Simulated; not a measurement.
# Al_Sn-Sb_O (+1) in a 72-atom cell of SnO2 (P4_2/mnm)

Wanted: the geometry of Al_Sn-Sb_O at charge +1 in SnO2 (P4_2/mnm), and the states that it brings. We take a cell of 72 host atoms with 1 Sn and 1 O taken out and 1 Al and 1 Sb put in.

Main program and level: unnamed code; plane-wave PAW DFT, r2SCAN; relaxation and single points of a defect supercell at fixed charge in a uniform background.

## 1. The structure

The cell holds 72 atoms: 23 Sn, 47 O, 1 Sb and 1 Al. Its edges and angles: a = 9.516 Å, b = 9.516 Å, c = 9.602 Å, α = 90.0°, β = 90.0°, γ = 90.0°. It derives from SnO2 (space group P4_2/mnm). Nearest the centre at fractional (0.424, 0.424, 0.667): Sb18 at 1.03 Å, Al68 at 1.03 Å, O45 at 2.31 Å, O28 at 2.31 Å, O51 at 2.31 Å, O34 at 2.31 Å, Sn7 at 2.83 Å, Sn13 at 2.83 Å. The cell carries charge +1.

Known beforehand: the electronic dielectric constant, (4.60, 4.60, 4.91), and the static one, (13.48, 13.48, 10.42), from a response run on this crystal (DFPT, PBEsol) at that run's own cell.

The cell's shortest repeat is 9.5 Å.

The total moment is held at 1 μB.

## 2. Geometry, r2SCAN

Random displacements of about 0.05 Å break the site symmetry at the start, so that the relaxation can reach a distorted minimum if there is one. Forces are taken at one point at (¼, ¼, ¼). The cell holds 1 electron fewer than the neutral one, with a uniform background that keeps it neutral on the whole. The electron count is odd, so at least one spin is unpaired; this run locks the moment at 1 μB.

Input file qp1_M1.relax/input.yaml:

```yaml
crystal:
  lattice:
    - [9.51550307, 0.0, 0.0]
    - [0.0, 9.51550307, 0.0]
    - [0.0, 0.0, 9.60204439]
  atoms:
    - { symbol: Sn, position: [0.25, 0.25, 0.16666667] }
    - { symbol: Sn, position: [0.0, 0.0, 0.0] }
    - { symbol: O, position: [0.09702862, 0.40297138, 0.16666667] }
    - { symbol: O, position: [0.40297138, 0.09702862, 0.16666667] }
    - { symbol: O, position: [0.15297138, 0.15297138, 0.0] }
    - { symbol: O, position: [0.34702862, 0.34702862, 0.0] }
    - { symbol: Sn, position: [0.25, 0.25, 0.5] }
    - { symbol: Sn, position: [0.0, 0.0, 0.33333333] }
    - { symbol: O, position: [0.09702862, 0.40297138, 0.5] }
    - { symbol: O, position: [0.40297138, 0.09702862, 0.5] }
    - { symbol: O, position: [0.15297138, 0.15297138, 0.33333333] }
    - { symbol: O, position: [0.34702862, 0.34702862, 0.33333333] }
    - { symbol: Sn, position: [0.25, 0.25, 0.83333333] }
    - { symbol: Sn, position: [0.0, 0.0, 0.66666667] }
    - { symbol: O, position: [0.09702862, 0.40297138, 0.83333333] }
    - { symbol: O, position: [0.40297138, 0.09702862, 0.83333333] }
    - { symbol: O, position: [0.15297138, 0.15297138, 0.66666667] }
    - { symbol: Sb, position: [0.34702862, 0.34702862, 0.66666667] }
    - { symbol: Sn, position: [0.25, 0.75, 0.16666667] }
    - { symbol: Sn, position: [0.0, 0.5, 0.0] }
    - { symbol: O, position: [0.09702862, 0.90297138, 0.16666667] }
    - { symbol: O, position: [0.40297138, 0.59702862, 0.16666667] }
    - { symbol: O, position: [0.15297138, 0.65297138, 0.0] }
    - { symbol: O, position: [0.34702862, 0.84702862, 0.0] }
    - { symbol: Sn, position: [0.25, 0.75, 0.5] }
    - { symbol: Sn, position: [0.0, 0.5, 0.33333333] }
    - { symbol: O, position: [0.09702862, 0.90297138, 0.5] }
    - { symbol: O, position: [0.40297138, 0.59702862, 0.5] }
    - { symbol: O, position: [0.15297138, 0.65297138, 0.33333333] }
    - { symbol: O, position: [0.34702862, 0.84702862, 0.33333333] }
    - { symbol: Sn, position: [0.25, 0.75, 0.83333333] }
    - { symbol: Sn, position: [0.0, 0.5, 0.66666667] }
    - { symbol: O, position: [0.09702862, 0.90297138, 0.83333333] }
    - { symbol: O, position: [0.40297138, 0.59702862, 0.83333333] }
    - { symbol: O, position: [0.15297138, 0.65297138, 0.66666667] }
    - { symbol: O, position: [0.34702862, 0.84702862, 0.66666667] }
    - { symbol: Sn, position: [0.75, 0.25, 0.16666667] }
    - { symbol: Sn, position: [0.5, 0.0, 0.0] }
    - { symbol: O, position: [0.59702862, 0.40297138, 0.16666667] }
    - { symbol: O, position: [0.90297138, 0.09702862, 0.16666667] }
    - { symbol: O, position: [0.65297138, 0.15297138, 0.0] }
    - { symbol: O, position: [0.84702862, 0.34702862, 0.0] }
    - { symbol: Sn, position: [0.75, 0.25, 0.5] }
    - { symbol: Sn, position: [0.5, 0.0, 0.33333333] }
    - { symbol: O, position: [0.59702862, 0.40297138, 0.5] }
    - { symbol: O, position: [0.90297138, 0.09702862, 0.5] }
    - { symbol: O, position: [0.65297138, 0.15297138, 0.33333333] }
    - { symbol: O, position: [0.84702862, 0.34702862, 0.33333333] }
    - { symbol: Sn, position: [0.75, 0.25, 0.83333333] }
    - { symbol: Sn, position: [0.5, 0.0, 0.66666667] }
    - { symbol: O, position: [0.59702862, 0.40297138, 0.83333333] }
    - { symbol: O, position: [0.90297138, 0.09702862, 0.83333333] }
    - { symbol: O, position: [0.65297138, 0.15297138, 0.66666667] }
    - { symbol: O, position: [0.84702862, 0.34702862, 0.66666667] }
    - { symbol: Sn, position: [0.75, 0.75, 0.16666667] }
    - { symbol: Sn, position: [0.5, 0.5, 0.0] }
    - { symbol: O, position: [0.59702862, 0.90297138, 0.16666667] }
    - { symbol: O, position: [0.90297138, 0.59702862, 0.16666667] }
    - { symbol: O, position: [0.65297138, 0.65297138, 0.0] }
    - { symbol: O, position: [0.84702862, 0.84702862, 0.0] }
    - { symbol: Sn, position: [0.75, 0.75, 0.5] }
    - { symbol: Sn, position: [0.5, 0.5, 0.33333333] }
    - { symbol: O, position: [0.59702862, 0.90297138, 0.5] }
    - { symbol: O, position: [0.90297138, 0.59702862, 0.5] }
    - { symbol: O, position: [0.65297138, 0.65297138, 0.33333333] }
    - { symbol: O, position: [0.84702862, 0.84702862, 0.33333333] }
    - { symbol: Sn, position: [0.75, 0.75, 0.83333333] }
    - { symbol: Al, position: [0.5, 0.5, 0.66666667] }
    - { symbol: O, position: [0.59702862, 0.90297138, 0.83333333] }
    - { symbol: O, position: [0.90297138, 0.59702862, 0.83333333] }
    - { symbol: O, position: [0.65297138, 0.65297138, 0.66666667] }
    - { symbol: O, position: [0.84702862, 0.84702862, 0.66666667] }
  host:
    repeats: [2, 2, 3]
    atoms:
      - { symbol: Sn, position: [0.5, 0.5, 0.5] }
      - { symbol: Sn, position: [0.0, 0.0, 0.0] }
      - { symbol: O, position: [0.19405723, 0.80594277, 0.5] }
      - { symbol: O, position: [0.80594277, 0.19405723, 0.5] }
      - { symbol: O, position: [0.30594277, 0.30594277, 0.0] }
      - { symbol: O, position: [0.69405723, 0.69405723, 0.0] }
total_charge: 1
basis:
  ecutwfc: 500
  xc_grid: 2
hamiltonian:
  xc: r2scan
  pseudopotentials: { kind: paw, paw: { folder: soft_1 } }
kpoints:
  mp_grid: { grid: [1, 1, 1], shift: [0.25, 0.25, 0.25] }
magnetization:
  spin_polarized: true
  initial_magnetization: 1
  spin_locking: { lock_magnetization: hard }
scf:
  occupations: { method: fixed }
  max_iter: 60
output:
  forces: true
  charged_corrections:
    epsilon: [4.6, 4.6, 4.91]
    static_epsilon: [13.48, 13.48, 10.42]
    defect_position: [0.423514, 0.423514, 0.666667]
relax:
  f_tol: 0.02
  max_steps: 80
  random_displacement: { amplitude: 0.05, seed: 3918 }
checkpoint:
  write: "../qp1_M1.relax.run"
  compress: false
  write_wavefunctions: true
  write_every: 100000
```

Command:

```
dft run input.yaml --threads 8 --pin off --max-ram 15073MiB --backend cpu --events-out ev --progress --plain --runs-dir out
```

Numbers of over 12 decimals in the logs are rounded to 6 here.

Output:

```text
[... repeated set-up lines and file paths are left out, and long positions are rounded to six places ...]
Warning: This run holds its total moment fixed (magnetization.spin_locking.lock_magnetization: hard) and mixes its density by anderson or broyden (scf.mixing.algorithm, typed or taken by auto). [...]
Engine: dft, aarch64-unknown-linux-gnu
Pseudopotentials: kind: paw
Pseudopotential: Sn, paw, valence charge 14, recommended cutoff 500 eV (meta_gga), soft_1/Sn.paw
Pseudopotential: O, paw, valence charge 6, recommended cutoff 500 eV (meta_gga), soft_1/O.paw
Pseudopotential: Sb, paw, valence charge 15, recommended cutoff 500 eV (meta_gga), soft_1/Sb.paw
Pseudopotential: Al, paw, valence charge 3, recommended cutoff 500 eV (meta_gga), soft_1/Al.paw
Functional definition: r2SCAN
  parameter k0 = 0.174
  parameter k1 = 0.065
  parameter a1 = 4.9479
  exchange = r2scan_x(k0 = k0, k1 = k1, a1 = a1)
  correlation = r2scan_c
Crystal: 72 atoms, lattice volume = 869.415 Å³
Basis set: ecut = 500 eV, 22119 PW (Γ), exchange–correlation on 144×144×144 points (8 copies of the dense FFT grid, shifted against one another)
Bands: 383, of which v1, the nominal top of the filled ones, is band 311 counted from 1 (310 counted from 0)
Symmetry: 1 space group operations
k-points: 1
Non-local potential: Sn, projectors of the file, l = 0: 2, l = 1: 2, l = 2: 2, l = 3: 1
Non-local potential: O, projectors of the file, l = 0: 2, l = 1: 2, l = 2: 1
Non-local potential: Sb, projectors of the file, l = 0: 2, l = 1: 2, l = 2: 2, l = 3: 1
Non-local potential: Al, projectors of the file, l = 0: 2, l = 1: 2, l = 2: 1
PAW form: soft (Blöchl's): semilocal exchange-correlation on the pseudo side does not see the compensation charge
PAW frozen core: Sn, regenerated for the run's functional (the file was generated under x = pbe(κ = 0.804, μ = 0.219515), c = pbe(β = 0.066725))
PAW frozen core: O, regenerated for the run's functional (the file was generated under x = pbe(κ = 0.804, μ = 0.219515), c = pbe(β = 0.066725))
PAW frozen core: Sb, regenerated for the run's functional (the file was generated under x = pbe(κ = 0.804, μ = 0.219515), c = pbe(β = 0.066725))
PAW frozen core: Al, regenerated for the run's functional (the file was generated under x = pbe(κ = 0.804, μ = 0.219515), c = pbe(β = 0.066725))
PAW one-centre angular grid: Sn, 590 points (default); XC on 160 Gauss nodes
PAW one-centre angular grid: O, 302 points (default); XC on 160 Gauss nodes
PAW one-centre angular grid: Sb, 590 points (default); XC on 160 Gauss nodes
PAW one-centre angular grid: Al, 302 points (default); XC on 160 Gauss nodes
Initial density: superposition of atomic densities (chi_scale 0.1, normalization cell, long waves kept (reshape's long-wave potential 0.55 eV rms))
Starting moments: Σ|m| = 1 μB on 72 of 72 sites
Initial wavefunctions: pseudopotential atomic-orbital guess
Functional: x = r2scan, c = r2scan; τ floored in thin density (d = 2e-4 eV/Å³)
SCF iter   1: F=—  HF=-172662.822153 eV  |F-HF|=—  |Δ(HF+E_count)|=         —  Δρ=4.25e-2 (↑4.15e-2 ↓4.25e-2)  dr2=7.27e1  dr2_τ=1.42e0  dr2_m=1.22e-1  M=1.000 μB ∫|m|=1.057 μB  β_m=1.20  ethr=3.10e-3  ⟨swp⟩=4.0  Hψ=3242  notcnv=0  defer=140
preconditioner: auto → Resta (q_TF=auto, 2.579 Å⁻¹)  ε∞=3.2  [insulator: Δε(μ)=0.090 eV  Ē_g=20.771 eV  n_scr=250 (ndim 8)  ℏωp=31.1 eV  f_vac=0.000  ε∞_Penn≈3.2]
spin=Collinear: Resta preconditioning applied to the charge; magnetization (m = ρ↑ − ρ↓) channel mixes plain (no charge-response kernel on spin).
SCF iter   2: F=—  HF=-172656.304066 eV  |F-HF|=—  |Δ(HF+E_count)|=    6.52e0  Δρ=2.95e-2 (↑2.81e-2 ↓2.95e-2)  dr2=2.32e1  dr2_τ=1.86e-1  dr2_m=1.69e-1  M=1.000 μB ∫|m|=1.172 μB  β_m=1.20  ethr=3.10e-3  ⟨swp⟩=3.0  Hψ=1452  notcnv=0  defer=140  κ⁻¹=1.0e0(r=1)
SCF iter   3: F=—  HF=-172655.440797 eV  |F-HF|=—  |Δ(HF+E_count)|=   8.63e-1  Δρ=1.82e-2 (↑1.80e-2 ↓1.82e-2)  dr2=7.82e0  dr2_τ=7.89e-2  dr2_m=4.89e-2  M=1.000 μB ∫|m|=1.186 μB  β_m=1.20  ethr=3.10e-3  ⟨swp⟩=2.0  Hψ=924  notcnv=0  defer=141  κ⁻¹=1.7e-1(r=2)
SCF iter   4: F=—  HF=-172655.649050 eV  |F-HF|=—  |Δ(HF+E_count)|=   2.08e-1  Δρ=9.21e-3 (↑9.19e-3 ↓9.21e-3)  dr2=1.52e0  dr2_τ=2.70e-2  dr2_m=8.42e-3  M=1.000 μB ∫|m|=1.232 μB  β_m=1.20  ethr=1.26e-3  ⟨swp⟩=3.0  Hψ=1349  notcnv=0  defer=141  κ⁻¹=1.9e-2(r=3)
SCF iter   5: F=—  HF=-172655.753169 eV  |F-HF|=—  |Δ(HF+E_count)|=   1.04e-1  Δρ=4.34e-3 (↑4.30e-3 ↓4.34e-3)  dr2=3.27e-1  dr2_τ=7.56e-3  dr2_m=4.85e-3  M=1.000 μB ∫|m|=1.199 μB  β_m=1.20  ethr=2.45e-4  ⟨swp⟩=2.0  Hψ=883  notcnv=0  defer=141  κ⁻¹=8.1e-3(r=4)
SCF iter   6: F=—  HF=-172655.818523 eV  |F-HF|=—  |Δ(HF+E_count)|=   6.54e-2  Δρ=2.00e-3 (↑1.58e-3 ↓2.00e-3)  dr2=6.54e-2  dr2_τ=1.40e-3  dr2_m=2.80e-3  M=1.000 μB ∫|m|=1.190 μB  β_m=1.20  ethr=5.27e-5  ⟨swp⟩=2.5  Hψ=924  notcnv=0  defer=141  κ⁻¹=1.0e-3(r=5)
SCF iter   7: F=—  HF=-172655.833599 eV  |F-HF|=—  |Δ(HF+E_count)|=   1.51e-2  Δρ=8.42e-4 (↑7.98e-4 ↓8.42e-4)  dr2=1.25e-2  dr2_τ=3.93e-4  dr2_m=5.88e-4  M=1.000 μB ∫|m|=1.189 μB  β_m=1.20  ethr=1.05e-5  ⟨swp⟩=3.0  Hψ=1427  notcnv=0  defer=141  κ⁻¹=4.5e-4(r=6)
SCF iter   8: F=—  HF=-172655.838365 eV  |F-HF|=—  |Δ(HF+E_count)|=   4.77e-3  Δρ=5.47e-4 (↑4.94e-4 ↓5.47e-4)  dr2=4.97e-3  dr2_τ=1.17e-4  dr2_m=1.77e-4  M=1.000 μB ∫|m|=1.186 μB  β_m=1.20  ethr=2.02e-6  ⟨swp⟩=2.0  Hψ=1105  notcnv=0  defer=141  κ⁻¹=7.7e-5(r=7)
SCF iter   9: F=—  HF=-172655.841308 eV  |F-HF|=—  |Δ(HF+E_count)|=   2.94e-3  Δρ=2.93e-4 (↑2.84e-4 ↓2.93e-4)  dr2=1.44e-3  dr2_τ=3.51e-5  dr2_m=1.20e-5  M=1.000 μB ∫|m|=1.188 μB  β_m=1.20  ethr=8.01e-7  ⟨swp⟩=2.0  Hψ=1385  notcnv=0  defer=141  κ⁻¹=2.2e-5(r=8)
SCF iter  10: F=—  HF=-172655.842066 eV  |F-HF|=—  |Δ(HF+E_count)|=   7.58e-4  Δρ=1.34e-4 (↑1.32e-4 ↓1.34e-4)  dr2=3.14e-4  dr2_τ=6.64e-6  dr2_m=5.41e-6  M=1.000 μB ∫|m|=1.189 μB  β_m=1.20  ethr=2.32e-7  ⟨swp⟩=2.0  Hψ=1249  notcnv=0  defer=141  κ⁻¹=1.7e-5(r=8)
SCF iter  11: F=—  HF=-172655.842184 eV  |F-HF|=—  |Δ(HF+E_count)|=   1.18e-4  Δρ=7.02e-5 (↑5.73e-5 ↓7.02e-5)  dr2=8.10e-5  dr2_τ=1.49e-6  dr2_m=4.68e-6  M=1.000 μB ∫|m|=1.190 μB  β_m=1.20  ethr=5.06e-8  ⟨swp⟩=2.5  Hψ=1249  notcnv=0  defer=141  κ⁻¹=1.0e-5(r=8)
SCF iter  12: F=—  HF=-172655.842213 eV  |F-HF|=—  |Δ(HF+E_count)|=   2.86e-5  Δρ=3.08e-5 (↑2.54e-5 ↓3.08e-5)  dr2=2.11e-5  dr2_τ=2.50e-7  dr2_m=7.21e-7  M=1.000 μB ∫|m|=1.190 μB  β_m=1.20  ethr=1.31e-8  ⟨swp⟩=3.0  Hψ=1255  notcnv=0  defer=141  κ⁻¹=1.3e-5(r=8)
[...]
SCF iter   2: F=—  HF=-172671.299260 eV  |F-HF|=—  |Δ(HF+E_count)|=   3.33e-4  Δρ=1.02e-4 (↑1.01e-4 ↓1.02e-4)  dr2=1.81e-4  dr2_τ=2.23e-6  dr2_m=1.41e-7  M=1.000 μB ∫|m|=1.122 μB  β_m=1.20  ethr=7.95e-8  ⟨swp⟩=2.0  Hψ=1453  notcnv=0  defer=141  κ⁻¹=1.0e0(r=1)
SCF iter   3: F=—  HF=-172671.299247 eV  |F-HF|=—  |Δ(HF+E_count)|=   1.30e-5  Δρ=5.91e-5 (↑5.87e-5 ↓5.91e-5)  dr2=6.01e-5  dr2_τ=9.57e-7  dr2_m=1.68e-8  M=1.000 μB ∫|m|=1.122 μB  β_m=1.20  ethr=2.91e-8  ⟨swp⟩=2.0  Hψ=1255  notcnv=0  defer=132  κ⁻¹=3.4e-2(r=2)
SCF iter   4: F=—  HF=-172671.300333 eV  |F-HF|=—  |Δ(HF+E_count)|=   1.09e-3  Δρ=1.89e-5 (↑1.88e-5 ↓1.89e-5)  dr2=8.63e-6  dr2_τ=1.05e-7  dr2_m=1.01e-8  M=1.000 μB ∫|m|=1.122 μB  β_m=1.20  ethr=9.67e-9  ⟨swp⟩=2.0  Hψ=1255  notcnv=0  defer=132  κ⁻¹=1.6e-3(r=3)
SCF iter   5: F=—  HF=-172671.300336 eV  |F-HF|=—  |Δ(HF+E_count)|=   3.37e-6  Δρ=9.44e-6 (↑9.44e-6 ↓9.28e-6)  dr2=2.38e-6  dr2_τ=2.17e-8  dr2_m=5.39e-9  M=1.000 μB ∫|m|=1.122 μB  β_m=1.20  ethr=1.39e-9  ⟨swp⟩=2.0  Hψ=1255  notcnv=0  defer=132  κ⁻¹=4.1e-4(r=4)
SCF iter   6: F=—  HF=-172671.300336 eV  |F-HF|=—  |Δ(HF+E_count)|=   3.44e-7  Δρ=2.86e-6 (↑2.67e-6 ↓2.86e-6)  dr2=1.89e-7  dr2_τ=2.66e-9  dr2_m=4.31e-9  M=1.000 μB ∫|m|=1.122 μB  β_m=1.20  ethr=3.83e-10  ⟨swp⟩=2.0  Hψ=1255  notcnv=0  defer=132  κ⁻¹=1.4e-4(r=5)
SCF iter   7: F=-172671.300336 eV  HF=-172671.300336 eV  |F-HF|=5.59e-8  |Δ(HF+E_count)|=   4.60e-8  Δρ=1.47e-6 (↑1.46e-6 ↓1.47e-6)  dr2=4.25e-8  dr2_τ=8.49e-10  dr2_m=2.26e-10  M=1.000 μB ∫|m|=1.122 μB  ethr=1.61e-11  ⟨swp⟩=4.0  Hψ=2577  notcnv=0
SCF 16 converged in 7 iterations: F = -172671.300336 eV  dr2 = 4.25e-8
relax step  16: F+E_penalty+E_count = -172671.30033640 eV  Δ(F+E_penalty+E_count) = -1.801e-4 eV  max|allowed force component| = 1.633e-2 eV/Å  Δτ_max = 0.0048 Å  (7 SCF iters, accepted)
NSCF: frozen V_eff on 1 k-points
the band table was solved once a step of the walk had ended and its energy, with any forces and stress, was formed, with the checks that follow a solve (3268 applications of the Hamiltonian). They found nothing against the state; [...]
iter 1 solved again at ethr=6.83e-12 eV; its pass at ethr=3.10e-3 eV (dr2=4.24e-8 eV) is discarded
SCF iter   1: F=—  HF=-172671.300336 eV  |F-HF|=—  |Δ(HF+E_count)|=         —  Δρ=1.47e-6 (↑1.46e-6 ↓1.47e-6)  dr2=4.25e-8  dr2_τ=8.48e-10  dr2_m=2.26e-10  M=1.000 μB ∫|m|=1.122 μB  β_m=1.20  ethr=6.83e-12  ⟨swp⟩=1.0  Hψ=2130  notcnv=0
SCF iter   2: F=-172671.300336 eV  HF=-172671.300336 eV  |F-HF|=3.37e-8  |Δ(HF+E_count)|=   3.08e-8  Δρ=1.08e-6 (↑1.08e-6 ↓1.08e-6)  dr2=2.39e-8  dr2_τ=4.39e-10  dr2_m=1.21e-11  M=1.000 μB ∫|m|=1.122 μB  ethr=6.83e-12  ⟨swp⟩=3.0  Hψ=1682  notcnv=0
SCF 17 converged in 2 iterations: F = -172671.300336 eV  dr2 = 2.39e-8
NSCF: frozen V_eff on 1 k-points
the band table was solved once a step of the walk had ended and its energy, with any forces and stress, was formed, with the checks that follow a solve (2417 applications of the Hamiltonian). They found nothing against the state; [...]
SCF converged after 2 iterations
Stability not checked: this state was not tested for a lower state beside it, because the mixer in use, unlike msr1, does not test its closes by its own steps (another_mixer; see scf.mixing.algorithm and scf.lower_state_search)
Magnetization: 1.0000 μB (311.0000 up, 310.0000 down)
Absolute magnetization: 1.1288 μB (∫|ρ↑−ρ↓|, with the PAW one-centre terms)
Spin contamination: 0.0038 ħ² per cell (⟨S²⟩ above its minimum at these occupations)
Per-site moments (μB) at R_I (Å): [(0.00344732, 0.824203), (0.000661066, 0.830425), (0.00205977, 0.848716), [... 69 left out ...]
Free energy (F): -172671.300336 eV
Harris-Foulkes:  -172671.300336 eV  (|F-HF|=3.37e-8)
Internal energy: -172671.300336 eV  (E = F + TS)
E sigma→0 (E₀):  -172671.300336 eV
Fermi energy:    11.223063 (↑ 11.223063, ↓ 10.071949) eV
--- Per-component energies (eV) ---
  E_band       = -1911.325573
  E_kinetic    = 12119.043813
  E_local      = -38849.139730  (includes V_loc(G=0)·N_el)
  E_nonlocal   = 6180.905208
  E_hartree    = 17699.557458
  E_xc         = -6096.743926
  E_vxc        = -6853.364075  (∫ρ·V_xc dr)
  E_paw        = -113999.628913  (= ΣΔE_a)
  E_vpaw       = -10336.437962  (= ΣTr[D̂ρ^β])
  E_aug_tail   = 0.014976  (compensation charges beyond the density's cutoff)
  E_vtau       = 428.538682  (kinetic-family band-sum trace: ∫τ·v_τ [+ j·A + Jᵃ·Aᵃ] dr)
  E_ewald      = -49741.166326
  E_core_change = 15.857103  (= ΣΔE_core)
  E_smearing   = -0.000000  (= −TS)
  E_closure    = 0.000000  (closes the sum)
  E_deformation_potential = 17.844116  (in the stress; not in F)
  Σ components = -172671.300336   (vs F -172671.300336, Δ=0.00e0)
--- Forces (eV/Å), atoms counted from 1 ---
  atom   1  Sn     0.00140889    -0.00317086     0.00094809
  atom   2  Sn     0.00171466     0.00194091    -0.00100389
  [... 4 atoms left out ...]
  atom   7  Sn     0.00914950     0.00282277     0.00180825
  [... 4 atoms left out ...]
  atom  12  O      0.00172405     0.00271913     0.00184757
  atom  13  Sn    -0.00031166    -0.00567270     0.00733516
  [... 4 atoms left out ...]
  atom  18  Sb    -0.00752952    -0.00654036    -0.01629591
  [... 9 atoms left out ...]
  atom  28  O      0.00267973    -0.00068430    -0.00318802
  [... 5 atoms left out ...]
  atom  34  O      0.00327712     0.00075057     0.00205180
  [... 10 atoms left out ...]
  atom  45  O     -0.00113160     0.00310204     0.00012805
  [... 5 atoms left out ...]
  atom  51  O      0.00353376     0.00332020     0.00397273
  [... 16 atoms left out ...]
  atom  68  Al    -0.00581287    -0.00680212    -0.00822202
  [... 2 atoms left out ...]
  atom  71  O      0.00414905     0.00149174     0.00471896
  [... 1 atom left out ...]
  max |Σ_I F_I| component: 1.95e-3 eV/Å
--- Charged-cell corrections in eV (Makov–Payne, q = +1.000 e, ε = [13.480, 13.480, 10.420]) ---
  F (periodic)     = -172671.300336  (uncorrected; the corrections below are reported, never added to it)
  E_corr1          = +0.171879  (monopole, q²α_M/2ε̄L, of the cell on which ε is isotropic)
  F Makov-Payne    = -172671.128457  (F + E_corr1; no measured alignment; for a localised charge, not one spread in a band: unchecked)
  no potential alignment in this run, which stands beside a crystal: run the host's input off dft write-host-input, and read the two finished runs by dft place-levels (neither reads a slab, a wire or a sheet, whose cell leaves a vacuum)
--- Band table (eV) ---
  k-point 0 ↑: bands = ["-19.5161", "-19.4650", "-19.2795", "-19.2774", [... 375 left out ...] "20.9042", "20.9685", "21.0062", "21.0565"]
  k-point 0 ↓: bands = ["-19.4976", "-19.4317", "-19.2534", "-19.2330", [... 375 left out ...] "20.9520", "21.0030", "21.0299", "21.0773"]
--- Relaxed structure (16 steps of the walk, 15 accepted, 0 SCFs on fresh bases) ---
  F+E_penalty+E_count = -172671.30033640 eV   max|allowed force component| = 1.633e-2 eV/Å
  atoms:
    - { symbol: Sn, position: [0.249353, 0.249643, 0.171829] }
    - { symbol: Sn, position: [-0.006665, -0.006376, 0.003069] }
    [... 4 atoms left out ...]
    - { symbol: Sn, position: [0.245702, 0.246013, 0.498415] }
    [... 4 atoms left out ...]
    - { symbol: O, position: [0.347121, 0.347379, 0.333409] }
    - { symbol: Sn, position: [0.230380, 0.230672, 0.849429] }
    [... 4 atoms left out ...]
    - { symbol: Sb, position: [0.404890, 0.405027, 0.720876] }
    [... 9 atoms left out ...]
    - { symbol: O, position: [0.413787, 0.611348, 0.481158] }
    [... 5 atoms left out ...]
    - { symbol: O, position: [0.385995, 0.582436, 0.842775] }
    [... 10 atoms left out ...]
    - { symbol: O, position: [0.611142, 0.414149, 0.481095] }
    [... 5 atoms left out ...]
    - { symbol: O, position: [0.582193, 0.386293, 0.842845] }
    [... 16 atoms left out ...]
    - { symbol: Al, position: [0.554297, 0.554590, 0.583806] }
    [... 2 atoms left out ...]
    - { symbol: O, position: [0.665184, 0.665572, 0.661312] }
    [... 1 atom left out ...]
```

It took 7.8 min on 8 threads of Arm Neoverse V2, shared host; peak memory 5 GiB.

(Continued in part 2 of 2.)

[Logs are printed without paths, hosts, clocks, repeated set-up lines and the standing remarks that a program may print on its own settings, such as how far it seeks lower states.]

[Hosts, paths, dates, database ids (printed as entryN), source tags and the programs' standing remarks are cut or masked in the printed files.]

[A defect's name tells the site on which it was built; relaxed atoms can leave that site.]

[For some hosts the program warned that the k-mesh of the response run may be too coarse for force constants and the static dielectric constant; such warnings are not shown here.]
